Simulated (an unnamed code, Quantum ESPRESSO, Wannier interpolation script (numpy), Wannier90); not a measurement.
# Fe: intrinsic Hall effects, part 2 of 2

Wanted: a Wannier model of Fe with spin–orbit coupling, checked against the run, and its Hall response.

Quantum ESPRESSO and Wannier90; PBE, plane waves, spinors with spin–orbit coupling; Wannier interpolation.

So far, Hall vector (S/cm (yz): step 8 (Hall conductivity by postw90) -409.

## Step 10: Berry-phase sums (continued)

Sign(Ω) log10(1 + |Ω|/Å²), Ω along x of the filled states over k along [1.0, 0.0, 0.0] and k along [0.0, 1.0, 0.0].

Values, 12 rows by 16 columns, each cell a mean:
```
 0.09  0.11  0.00  0.00  0.01  0.02  0.04  0.17  0.20  0.03  0.01  0.01  0.01  0.01  0.03  0.03
 0.11  0.21  0.00 -0.01  0.01  0.03  0.05  0.10  0.21  0.07  0.01  0.00  0.01  0.01  0.03  0.05
 0.05  0.09  0.02  0.02  0.03  0.02  0.02  0.02  0.02  0.06  0.03  0.01  0.01  0.01  0.02  0.03
 0.05  0.08  0.02  0.03  0.06  0.07  0.03  0.00  0.01  0.01  0.02  0.01  0.00  0.01  0.03  0.04
 0.08  0.11  0.02  0.02  0.06  0.21  0.21 -0.04 -0.06  0.00  0.01  0.01 -0.01 -0.01  0.02  0.05
 0.18  0.14  0.01  0.02  0.03  0.12  0.05  0.00 -0.01  0.01  0.03  0.02  0.01 -0.03 -0.15  0.08
 0.08 -0.15 -0.03  0.01  0.02  0.03  0.01 -0.01  0.00  0.05  0.12  0.03  0.02  0.01  0.14  0.18
 0.05  0.02 -0.01 -0.01  0.01  0.01  0.00 -0.06 -0.04  0.21  0.21  0.06  0.02  0.02  0.11  0.08
 0.04  0.03  0.01  0.00  0.01  0.02  0.01  0.01  0.00  0.03  0.07  0.06  0.03  0.02  0.08  0.05
 0.03  0.02  0.01  0.01  0.01  0.03  0.06  0.02  0.02  0.02  0.02  0.03  0.02  0.02  0.09  0.05
 0.05  0.03  0.01  0.01  0.00  0.01  0.07  0.21  0.10  0.05  0.03  0.01 -0.01  0.00  0.21  0.11
 0.03  0.03  0.01  0.01  0.01  0.01  0.03  0.20  0.17  0.04  0.02  0.01  0.00  0.00  0.11  0.09
```
Columns: k along [1.0, 0.0, 0.0] from -0.5 to 0.5; rows upwards: k along [0.0, 1.0, 0.0] from -0.5 to 0.5.

Touching points found near the Fermi energy:

```
     k1       k2       k3  lower band of the model  E - EF (eV)  Chern number (0: line or unresolved)
-0.4874  -0.4945  -0.4874                        5        0.055                                     0
 0.4874   0.4945   0.4874                        5        0.055                                     0
 0.4945   0.4874   0.4874                        5        0.055                                     0
 0.4874   0.4874   0.4945                        5        0.055                                     0
```

## Step 11: Spin Hall conductivity by postw90

postw90 gives one component by its own formula, as a check of size and sign.

Input file w.win:

```
(the same file with)
berry = true
berry_task = shc
shc_method = qiao
berry_kmesh = 42 42 42
shc_alpha = 1
shc_beta = 2
shc_gamma = 3
kubo_adpt_smr = false
kubo_smr_fixed_en_width = 0.05
fermi_energy_min = 17.3379
fermi_energy_max = 19.3379
fermi_energy_step = 0.1
```

The run is started by

```
$ OMP_NUM_THREADS=1 mpirun -n 4 postw90.x w > shc.out
```

The component asked for, z:xy, has its spin off the axis of the moments.

T = 0 K, mesh [42, 42, 42]. The spin Hall conductivity, z:xy by shift of the Fermi energy, zero at the Fermi energy typed for the model:

```
shift of the Fermi energy (eV)  spin Hall conductivity, z:xy ((hbar/e) S/cm)
                        -1.000                                          -166
                        -0.900                                           7.4
                        -0.800                                         -1013
                        -0.700                                         -1236
                        -0.600                                          -144
                        -0.500                                         -97.1
                        -0.400                                           213
                        -0.300                                            23
                        -0.200                                           431
                        -0.100                                           214
                         0.000                                           288
                         0.100                                           264
                         0.200                                           485
                         0.300                                           162
                         0.400                                          87.7
                         0.500                                           222
                         0.600                                           242
                         0.700                                          36.8
                         0.800                                          93.9
                         0.900                                          42.3
                         1.000                                           100
```

The scan is centred on the Fermi energy typed for the model. At zero temperature and on this coarse mesh it is a rough check: at zero shift it gives 288, and the dense sum at 300 K gave 463 for this component. The two also damp close pairs of states differently (0.05 and 0.02 eV), which matters where spin–orbit splittings are that small.

## Step 12: By hand

The volume an atom is 11.46 Å³, and its cube root, d = 2.25 Å, serves as a length scale. One conductance quantum over that length gives (e²/h)/d = 3.874×10⁻⁵ S / 2.25×10⁻⁸ cm = 1722 S/cm. The computed -826 S/cm is -0.48 of that. For a sample with a resistivity of 50 μΩ cm (σ = 2×10⁴ S/cm, a value assumed for the example) the Hall angle would be -826/20000 = -4.1 %.

## Step 13: Results

| Property | Result |
| --- | --- |
| state | ferromagnetic |
| anomalous Hall conductivity at 300 K (yz, zx, xy) | -477, -477, -477 S/cm |
| anomalous Nernst conductivity at 300 K | 0.37, 0.37, 0.37 A/(m K), in doubt |
| Wannier functions | 18, miss along the path 7.1 meV r.m.s. near the Fermi energy |

At 300 K the intrinsic Hall conductivity along the spin axis is -826 S/cm. In doubt: the Nernst value (the coarsest mesh lies far off, so two meshes alone agree). A shift of the Fermi energy by ±0.1 eV moves the largest component between -487 and -384 S/cm. The curvature on the map reaches about 8.9 Å². No headline spin Hall value is taken, since the listed components don't have their spin along these moments. Only the intrinsic part is computed; wherever there are carriers, scattering adds side-jump and skew parts of either sign. The typed magnetic state was kept.

Computed beside measured (counted along the magnetisation):

```
run  computed (S/cm)  measured  ratio
PBE              826      1032   0.80
```

How well it matches: The last run gives 0.80 of the measured value, fair agreement. The cited paper computes 753 S/cm itself, close to the value here, so the miss is not peculiar to this run. The direction of the moments in the measurement isn't matched here. Measured values hold side-jump and skew-scattering parts, disorder and temperature, and differ between samples; the intrinsic part is sensitive to where the functional puts states near the Fermi energy.

[Logs and program files are shortened in this print: banners, set-up blocks, solver, clock and traceback lines can be left out without a mark of their own.]

[Logs are printed without paths, hosts, clocks, repeated set-up lines and the standing remarks that a program may print on its own settings, such as how far it seeks lower states.]

[Hosts, paths, dates, database ids (printed as entryN), source tags and the programs' standing remarks are cut or masked in the printed files.]

[Where a cell is said to come from a database of computed structures, the database is the Materials Project.]

[Lattice constants of own cells that a recipe calls measured were typed without a cited source.]

[This study's Quantum ESPRESSO runs used version 7.5.]
